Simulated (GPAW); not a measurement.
**Bands by layer and vacuum level of the (110) face of bcc Na (6-atom slab)**

How far below the vacuum do the levels of the (110) face of bcc Na (6-atom slab) lie, and where along the normal do they sit?

Main program and level: GPAW 26.7.0; DFT, PBEsol, PAW datasets of GPAW, plane waves, scalar-relativistic.

**1. The structure**

The cell holds 6 atoms: 6 Na. Cell: a = 3.708 Å, b = 6.056 Å, c = 28.139 Å, α = 90.0°, β = 90.0°, γ = 144.7°. It derives from Na. How the cell was made: stoichiometric; both faces alike. Regions: L1, 1 atom (1 Na); L2, 1 atom (1 Na); L3, 1 atom (1 Na); rest, 3 atoms (3 Na). Vacuum lies along c.

As a file:

```
Na
1.0
     3.70832    0.00000    0.00000
    -4.94443    3.49624    0.00000
     0.00000    0.00000   28.13916
Na
6
Direct
  0.00000 0.00000 0.76901
  0.00000 0.50000 0.66140
  0.00000 0.00000 0.55380
  0.00000 0.50000 0.44620
  0.00000 0.00000 0.33860
  0.00000 0.50000 0.23099
```

**2. Relaxing the atoms**

The cut or typed positions aren't at rest, and spectra shift with geometry, so the relaxation comes first. 2 atoms are held to stand for the bulk.

run.py reads:

```python
import json
import numpy as np
from ase import Atoms
from ase.parallel import paropen
from gpaw import GPAW, PW, FermiDirac, Mixer, MixerDif, setup_paths
from ase.constraints import FixAtoms
from ase.optimize import BFGS

setup_paths.insert(0, '.')
atoms = Atoms(['Na', 'Na', 'Na', 'Na', 'Na', 'Na'],
              cell=[[3.708321, 0.0, 0.0], [-4.944428, 3.496238, 0.0], [0.0, 0.0, 28.139156]],
              scaled_positions=[[1.0, 1.0, 0.769005], [1.0, 0.5, 0.661403], [1.0, 1.0, 0.553801], [1.0, 0.5, 0.446199], [1.0, 1.0, 0.338597], [1.0, 0.5, 0.230995]],
              pbc=(True, True, True))
params = dict(mode=PW(420),
              xc='PBEsol',
              kpts={'size': (14, 14, 1), 'gamma': True},
              occupations=FermiDirac(0.05),
              nbands=-8,
              maxiter=200,
              txt='gs.txt',
              mixer=Mixer(0.05, 8, 80))
atoms.set_constraint(FixAtoms([2, 3]))
atoms.calc = calc = GPAW(**params)
opt = BFGS(atoms, trajectory='relax.traj', logfile='relax.log')
done = opt.run(fmax=0.03, steps=45)
atoms.get_potential_energy()
ef = calc.get_fermi_level()
nk, ns = len(calc.get_ibz_k_points()), calc.get_number_of_spins()
out = dict(free=atoms.get_potential_energy(force_consistent=True), ef=ef, nel=calc.get_number_of_electrons(), cell=atoms.cell[:], frac=atoms.get_scaled_positions(wrap=False),
           eig=[[calc.get_eigenvalues(k, s) for k in range(nk)] for s in range(ns)], forces=atoms.get_forces(apply_constraint=False), done=bool(done))
out['v'] = calc.get_electrostatic_potential().mean(axis=(0, 1))
with paropen('out.json', 'w') as f:
    json.dump(out, f, default=lambda a: a.tolist())
```

Command:

```console
gpaw-setup -f PBEsol Na > setup.log
OMP_NUM_THREADS=1 mpirun -n 4 gpaw python run.py > run.log
```

Numbers of over 12 decimals in the logs are rounded to 6 here.

The log of the run:

```text
__  _  _
 | _ |_)|_||  |
 |__||  | ||/\| - 26.7.0

units:  Angstrom and eV
cores:  4
OpenMP: True

Versions:

Paths:

Git-hashes:

OMP_NUM_THREADS: 1

Environment variables:
  GPAW_CPUPY:          False
  GPAW_DEBUG:          False
  GPAW_MPI_BACKEND:    cgpaw
  GPAW_MPI_OPTIONS:    None
  GPAW_NO_C_EXTENSION: False
  GPAW_NO_GPU_MPI:     False
  GPAW_TRACE:          False
  GPAW_USE_GPUS:       False

Input parameters:
  mode=PW(ecut=420.0),
  kpts=MonkhorstPack(size=(14, 14, 1), gamma=True),
  maxiter=200,
  mixer=Pulay(name='pulay', nmaxold=8, beta=0.05, weight=80, sigma=0.015, g_ss=None),
  nbands=-8,
  occupations=Occupations(name='fermi-dirac', width=0.05, fixmagmom=False),
  xc=XC(name='PBEsol')

Diagonalizing LCAO Hamiltonian
Converting LCAO to pw mode

         Na

             Na

         Na

             Na

         Na

             Na

Atoms  # Å, Bohr magnetons
|   | symbol |         x |        y |         z |    initial magnetic moments |
|---|--------|-----------|----------|-----------|-----------------------------|
| 0 |     Na | -1.236107 | 3.496238 | 21.639152 | ( 0.0000,  0.0000,  0.0000) |
| 1 |     Na |  1.236107 | 1.748119 | 18.611322 | ( 0.0000,  0.0000,  0.0000) |
| 2 |     Na | -1.236107 | 3.496238 | 15.583493 | ( 0.0000,  0.0000,  0.0000) |
| 3 |     Na |  1.236107 | 1.748119 | 12.555663 | ( 0.0000,  0.0000,  0.0000) |
| 4 |     Na | -1.236107 | 3.496238 |  9.527834 | ( 0.0000,  0.0000,  0.0000) |
| 5 |     Na |  1.236107 | 1.748119 |  6.500004 | ( 0.0000,  0.0000,  0.0000) |

Unit cell  # Å
| periodic |         x |        y |         z |   lengths |     angles |
|----------|-----------|----------|-----------|-----------|------------|
|      yes |  3.708321 | 0.000000 |  0.000000 |  3.708321 |  90.000000 |
|      yes | -4.944428 | 3.496238 |  0.000000 |  6.055663 |  90.000000 |
|      yes |  0.000000 | 0.000000 | 28.139156 | 28.139156 | 144.735615 |

Number of symmetries: 2
Symmetry operations  # r_c * U_cc + t_c -> r_c
|   | kind |            matrix            |
|---|------|------------------------------|
| 0 |  E   |  1, 0, 0,  0, 1, 0,  0, 0, 1 |
| 1 |  C2  | -1, 0, 0,  0,-1, 0,  0, 0, 1 |

BZ-sampling:
  Number of BZ points: 196
  Number of IBZ points: 100

  Monkhorst-Pack size: [14, 14, 1]
  Monkhorst-Pack shift: [0.035714, 0.035714, 0.0]

K-points  # in reciprocal-cell coordinates
|     |                                coordinates |     weight |
|-----|--------------------------------------------|------------|
|   0 | (  0.00000000,   0.00000000,   0.00000000) | 0.00510204 |
|   1 | (  0.00000000,   0.07142857,   0.00000000) | 0.01020408 |
|   2 | (  0.00000000,   0.14285714,   0.00000000) | 0.01020408 |
|   3 | (  0.00000000,   0.21428571,   0.00000000) | 0.01020408 |
|   4 | (  0.00000000,   0.28571429,   0.00000000) | 0.01020408 |
|   5 | (  0.00000000,   0.35714286,   0.00000000) | 0.01020408 |
|   6 | (  0.00000000,   0.42857143,   0.00000000) | 0.01020408 |
|   7 | (  0.00000000,   0.50000000,   0.00000000) | 0.00510204 |
|   8 | (  0.07142857,  -0.42857143,   0.00000000) | 0.01020408 |
|   9 | (  0.07142857,  -0.35714286,   0.00000000) | 0.01020408 |
| ... |                                            |            |
|  99 | (  0.50000000,   0.50000000,   0.00000000) | 0.00510204 |

Plane wave coefficients: 7161
Cutoff: 420.0 eV

Spin-components: 1 (collinear spins)
Bands:           29
Projectors:      30
Spin-degeneracy: 2
Datatype:        complex128

  Storage: CPU
  Wave functions: 331_435_200 bytes (82_858_800 per core)
  Projectors: 228_576_000 bytes (57_144_000 per core)

Parallelization:
  kpt:    4
  domain: 1
  band:   1

Density:
  Valence electrons: 42.0
  Components: 1
  Grid points: [ 18  30 135]
  Charge: 0.0  # |e|

Potential:
  Grid points: [ 18  30 135]

species:
  Na:
    name:    Sodium
    Z:       11.0
    valence: 7
    core:    4
    charge:  0.0  # [|e|]
    compensation charges:
      type: gauss
      rc: 0.37  # [Å]
      lmax: 2
    cutoffs:
      filter: 2.17  # [Å]
      core: 2.59  # [Å]
    projectors
    | kind |    occ | energy [eV] | rcut [Å] |
    |------|--------|-------------|----------|
    |   3s |  1.000 |      -2.705 |    1.201 |
    |   2p |  6.000 |     -28.654 |    1.217 |
    |   3p |  0.000 |      -0.730 |    1.217 |
    |    s |        |      24.506 |    1.201 |
    |    d |        |       0.000 |    1.238 |

    Using partial waves for Na as LCAO basis

Reference energy: -26447.895124  # eV

eigensolver:
  PPCG
  Converge bands: occupied
  niter=2

density mixing:
  Pulay-Mixer
  Linear mixing parameters: 0.05
  Old densities: 8
  Fourier metric: weight=80, sigma=0.015

occupation numbers:
  Fermi-Dirac:
    width: 0.0500  # eV

poisson solver:
  ecut: 3360.0  # eV

xc functional:
  name: PBEsol with 2 nearest neighbor stencil

Initialization done in: 3.550 s

convergence criteria:
- Maximum [total energy] change in last 3 cyles: 0.0005 eV / valence electron
- Maximum integral of absolute [dens]ity change: 0.0001 electrons / valence electron
- Maximum integral of absolute [eigenst]ate change: 4e-08 eV^2 / valence electron
maximum number of iterations: 200

SCF iterations
|iter     |     time |      energy | eigst |  dens |
|---------|----------|-------------|-------|-------|
|iter:   1|       0s |   -8.169516 | -0.53 |       |
|iter:   2|       5s |   -8.123467 | -2.33 | -1.54 |
|iter:   3|      10s |   -8.111292 | -3.47 | -1.62 |
|iter:   4|      14s |   -8.081936 | -3.47 | -1.66 |
|iter:   5|      19s |   -8.068471 | -3.24 | -1.82 |
|iter:   6|      24s |   -8.069186c| -3.74 | -2.18 |
|iter:   7|      28s |   -8.068363c| -4.04 | -2.35 |
|iter:   8|      33s |   -8.068263c| -5.06 | -2.85 |
|iter:   9|      38s |   -8.068233c| -6.07 | -2.95 |
|iter:  10|      42s |   -8.067959c| -4.89 | -2.98 |
|iter:  11|      47s |   -8.067964c| -5.76 | -3.67 |
|iter:  12|      52s |   -8.067966c| -6.81 | -4.09c|
|iter:  13|      56s |   -8.067967c| -7.36 | -4.15c|
|iter:  14|      61s |   -8.067967c| -7.99c| -4.64c|

Converged in 14 steps
SCF loop duration: 64.986 s (4.642 s/step)
Energy contributions relative to reference atoms: (reference = -26447.895124)

Energy contributions:
  Kinetic:           5.520743
  Coulomb:          -5.117490
  Zero:             -0.204085
  External:          0.000000
  Xc:               -8.254155
  Entropy:          -0.025961
  Spinorbit:         0.000000
  ----------------------------
  Free energy:      -8.080948
  Extrapolated:     -8.067967

dipole moment: (-6.955910, -9.837172, -0.000162)  # |e|*Ang

Fermi level: -0.881
[...]
SCF iterations
|iter     |     time |      energy | eigst |  dens |
|---------|----------|-------------|-------|-------|
|iter:   1|     360s |   -9.418520 | -2.08 |       |
|iter:   2|     365s |   -8.099545 | -2.79 | -1.19 |
|iter:   3|     369s |   -8.089393 | -4.14 | -2.27 |
[...]
|iter:  11|     405s |   -8.086707c| -7.35 | -4.08c|
|iter:  12|     407s |   -8.086707c| -7.61c| -4.73c|

Converged in 12 steps
SCF loop duration: 51.539 s (4.295 s/step)
Energy contributions relative to reference atoms: (reference = -26447.895124)

Energy contributions:
  Kinetic:           6.286612
  Coulomb:          -5.655647
  Zero:             -0.203801
  External:          0.000000
  Xc:               -8.502381
  Entropy:          -0.022979
  Spinorbit:         0.000000
  ----------------------------
  Free energy:      -8.098196
  Extrapolated:     -8.086707

dipole moment: (-6.956274, -9.837756, -0.000559)  # |e|*Ang

Fermi level: -0.872
Eigenvalues  # (at kpt = [0.000, 0.000, 0.000])
| band index |      eig [eV] | occ [0-2] |
|------------|---------------|-----------|
[...]
|        ... |               |           |
[...]
No gap
No difference between direct/indirect transitions

Forces  # eV/Ang
|       x |       y |        z |
|---------|---------|----------|
[...]
Force computation time: 0.301  # s

[...]
Na

             Na

Atoms  # Å, Bohr magnetons
|   | symbol |         x |        y |         z |    initial magnetic moments |
|---|--------|-----------|----------|-----------|-----------------------------|
[...]
| 4 |     Na | -1.236107 | 3.496238 |  9.652518 | ( 0.0000,  0.0000,  0.0000) |
| 5 |     Na |  1.236107 | 1.748119 |  6.755016 | ( 0.0000,  0.0000,  0.0000) |

Unit cell  # Å
| periodic |         x |        y |         z |   lengths |     angles |
|----------|-----------|----------|-----------|-----------|------------|
|      yes |  3.708321 | 0.000000 |  0.000000 |  3.708321 |  90.000000 |
|      yes | -4.944428 | 3.496238 |  0.000000 |  6.055663 |  90.000000 |
|      yes |  0.000000 | 0.000000 | 28.139156 | 28.139156 | 144.735615 |

Initialization done in: 0.718 s

convergence criteria:
- Maximum [total energy] change in last 3 cyles: 0.0005 eV / valence electron
- Maximum integral of absolute [dens]ity change: 0.0001 electrons / valence electron
- Maximum integral of absolute [eigenst]ate change: 4e-08 eV^2 / valence electron
maximum number of iterations: 200

SCF iterations
|iter     |     time |      energy | eigst |  dens |
|---------|----------|-------------|-------|-------|
|iter:   1|     413s |  -13.945443 | -1.29 |       |
|iter:   2|     417s |   -8.112137 | -1.57 | -0.88 |
|iter:   3|     422s |   -8.098716 | -3.23 | -2.08 |
[...]
|iter:  12|     463s |   -8.091962c| -6.68 | -3.84 |
|iter:  13|     466s |   -8.091964c| -7.56c| -4.52c|

Converged in 13 steps
SCF loop duration: 57.804 s (4.446 s/step)
Energy contributions relative to reference atoms: (reference = -26447.895124)

Energy contributions:
  Kinetic:           6.533504
  Coulomb:          -5.831608
  Zero:             -0.203671
  External:          0.000000
  Xc:               -8.579064
  Entropy:          -0.022250
  Spinorbit:         0.000000
  ----------------------------
  Free energy:      -8.103089
  Extrapolated:     -8.091964

dipole moment: (-6.956459, -9.838040, -0.000661)  # |e|*Ang

Fermi level: -0.876
Eigenvalues  # (at kpt = [0.000, 0.000, 0.000])
| band index |      eig [eV] | occ [0-2] |
|------------|---------------|-----------|
[...]
|        ... |               |           |
[...]
No gap
No difference between direct/indirect transitions

Forces  # eV/Ang
|       x |       y |        z |
|---------|---------|----------|
[...]
| 0.00000 | 0.00000 | -0.01458 |  # Na   4
| 0.00000 | 0.00000 |  0.03055 |  # Na   5

Force computation time: 0.312  # s

         Na

             Na

         Na

             Na

         Na

             Na

Atoms  # Å, Bohr magnetons
|   | symbol |         x |        y |         z |    initial magnetic moments |
|---|--------|-----------|----------|-----------|-----------------------------|
| 0 |     Na | -1.236107 | 3.496238 | 21.341398 | ( 0.0000,  0.0000,  0.0000) |
| 1 |     Na |  1.236107 | 1.748119 | 18.462950 | ( 0.0000,  0.0000,  0.0000) |
| 2 |     Na | -1.236107 | 3.496238 | 15.583493 | ( 0.0000,  0.0000,  0.0000) |
| 3 |     Na |  1.236107 | 1.748119 | 12.555663 | ( 0.0000,  0.0000,  0.0000) |
| 4 |     Na | -1.236107 | 3.496238 |  9.676942 | ( 0.0000,  0.0000,  0.0000) |
| 5 |     Na |  1.236107 | 1.748119 |  6.797026 | ( 0.0000,  0.0000,  0.0000) |

Unit cell  # Å
| periodic |         x |        y |         z |   lengths |     angles |
|----------|-----------|----------|-----------|-----------|------------|
|      yes |  3.708321 | 0.000000 |  0.000000 |  3.708321 |  90.000000 |
|      yes | -4.944428 | 3.496238 |  0.000000 |  6.055663 |  90.000000 |
|      yes |  0.000000 | 0.000000 | 28.139156 | 28.139156 | 144.735615 |

Initialization done in: 0.718 s

convergence criteria:
- Maximum [total energy] change in last 3 cyles: 0.0005 eV / valence electron
- Maximum integral of absolute [dens]ity change: 0.0001 electrons / valence electron
- Maximum integral of absolute [eigenst]ate change: 4e-08 eV^2 / valence electron
maximum number of iterations: 200

SCF iterations
|iter     |     time |      energy | eigst |  dens |
|---------|----------|-------------|-------|-------|
|iter:   1|     472s |   -8.738245 | -2.18 |       |
|iter:   2|     476s |   -8.110874 | -3.09 | -1.35 |
|iter:   3|     481s |   -8.100224 | -4.28 | -2.16 |
|iter:   4|     485s |   -8.093950c| -4.44 | -2.33 |
|iter:   5|     490s |   -8.093766c| -5.37 | -2.94 |
|iter:   6|     494s |   -8.093877c| -5.85 | -3.01 |
|iter:   7|     499s |   -8.093724c| -5.06 | -2.96 |
|iter:   8|     504s |   -8.093728c| -6.29 | -3.60 |
|iter:   9|     508s |   -8.093720c| -7.05 | -3.64 |
|iter:  10|     513s |   -8.093706c| -6.46 | -3.82 |
|iter:  11|     517s |   -8.093709c| -7.82c| -4.22c|

Converged in 11 steps
SCF loop duration: 49.947 s (4.541 s/step)
Energy contributions relative to reference atoms: (reference = -26447.895124)

Energy contributions:
  Kinetic:           6.759196
  Coulomb:          -5.998792
  Zero:             -0.203564
  External:          0.000000
  Xc:               -8.639741
  Entropy:          -0.021616
  Spinorbit:         0.000000
  ----------------------------
  Free energy:      -8.104518
  Extrapolated:     -8.093709

dipole moment: (-6.956445, -9.838092, -0.000948)  # |e|*Ang

Fermi level: -0.877
Eigenvalues  # (at kpt = [0.000, 0.000, 0.000])
| band index |      eig [eV] | occ [0-2] |
|------------|---------------|-----------|
[...]
|        ... |               |           |
[...]
|         21 |        -2.582 |     2.000 |
|         22 |        -1.735 |     2.000 |
|         23 |        -0.825 |     0.521 |
|         24 |        -0.054 |     0.000 |
|         25 |         1.155 |     0.000 |
|         26 |         1.515 |     0.000 |
|         27 |         2.649 |     0.000 |
|         28 |         2.701 |     0.000 |

No gap
No difference between direct/indirect transitions

Forces  # eV/Ang
|       x |       y |        z |
|---------|---------|----------|
| 0.00000 | 0.00000 | -0.02463 |  # Na   0
| 0.00000 | 0.00000 |  0.01723 |  # Na   1
| 0.00000 | 0.00000 | -0.04817 |  # Na   2
| 0.00000 | 0.00000 |  0.04864 |  # Na   3
| 0.00000 | 0.00000 | -0.01828 |  # Na   4
| 0.00000 | 0.00000 |  0.02500 |  # Na   5

Force computation time: 0.316  # s

timing:  # [seconds]
  Total:  525.292  # ━━━━━━━━━━━━━━━━━━━━━━━━━━━━━━━━━━━━━━━━━━━━━━━━━━━━━━━━
  Init:     3.278  # ╸
  SCF:    511.778  # ━━━━━━━━━━━━━━━━━━━━━━━━━━━━━━━━━━━━━━━━━━━━━━━━━━━━━━╸
  Forces:   3.156  # ╸
  Move:     6.547  # ╸

Max RSS: 389.070  # MiB
```

Elapsed: 8.8 min, on 4 MPI ranks of AMD EPYC 9R45, shared host; 35 min of CPU time.

The steps of the relaxation:

| step | energy less that of the first step (eV) | largest force (eV/Å) |
| --- | --- | --- |
| 1 | 0.0000 | 0.0689 |
| 2 | -0.0001 | 0.0690 |
| 3 | -0.0107 | 0.0889 |
| 4 | -0.0122 | 0.0491 |
| 5 | -0.0124 | 0.0522 |
| 6 | -0.0129 | 0.0661 |
| 7 | -0.0133 | 0.0613 |
| 8 | -0.0187 | 0.0329 |
| 9 | -0.0240 | 0.0305 |
| 10 | -0.0257 | 0.0250 |

The atoms that moved most (Å):

| atom | dx | dy | dz | length |
| --- | --- | --- | --- | --- |
| Na1 | 0.000 | 0.000 | -0.298 | 0.298 |
| Na6 | 0.000 | 0.000 | 0.297 | 0.297 |
| Na5 | 0.000 | 0.000 | 0.149 | 0.149 |
| Na2 | 0.000 | 0.000 | -0.148 | 0.148 |

The relaxed structure:

```xyz
6
Lattice="3.7083 0.0000 0.0000 -4.9444 3.4962 0.0000 0.0000 0.0000 28.1392" Properties=species:S:1:pos:R:3
Na   -1.2361    3.4962   21.3414
Na    1.2361    1.7481   18.4630
Na   -1.2361    3.4962   15.5835
Na    1.2361    1.7481   12.5557
Na   -1.2361    3.4962    9.6769
Na    1.2361    1.7481    6.7970
```

This step gave:

```
free energy               : -8.105 eV
Fermi energy              : -0.8770 eV
work function, upper face : 2.788 eV
work function, lower face : 2.788 eV
```

The relaxation ends 4.3 meV an atom lower, with a reported largest force of 0.025 eV/Å.

(Part 1 of 4 ends here.)

[Logs are printed without paths, hosts, clocks, repeated set-up lines and the standing remarks that a program may print on its own settings, such as how far it seeks lower states.]

[Hosts, paths, dates, database ids (printed as entryN), source tags and the programs' standing remarks are cut or masked in the printed files.]

[Maps of the electrostatic potential energy from the unnamed code leave out the sawtooth potential of an applied field or a dipole correction, so their vacuum need not be flat; work functions include it.]
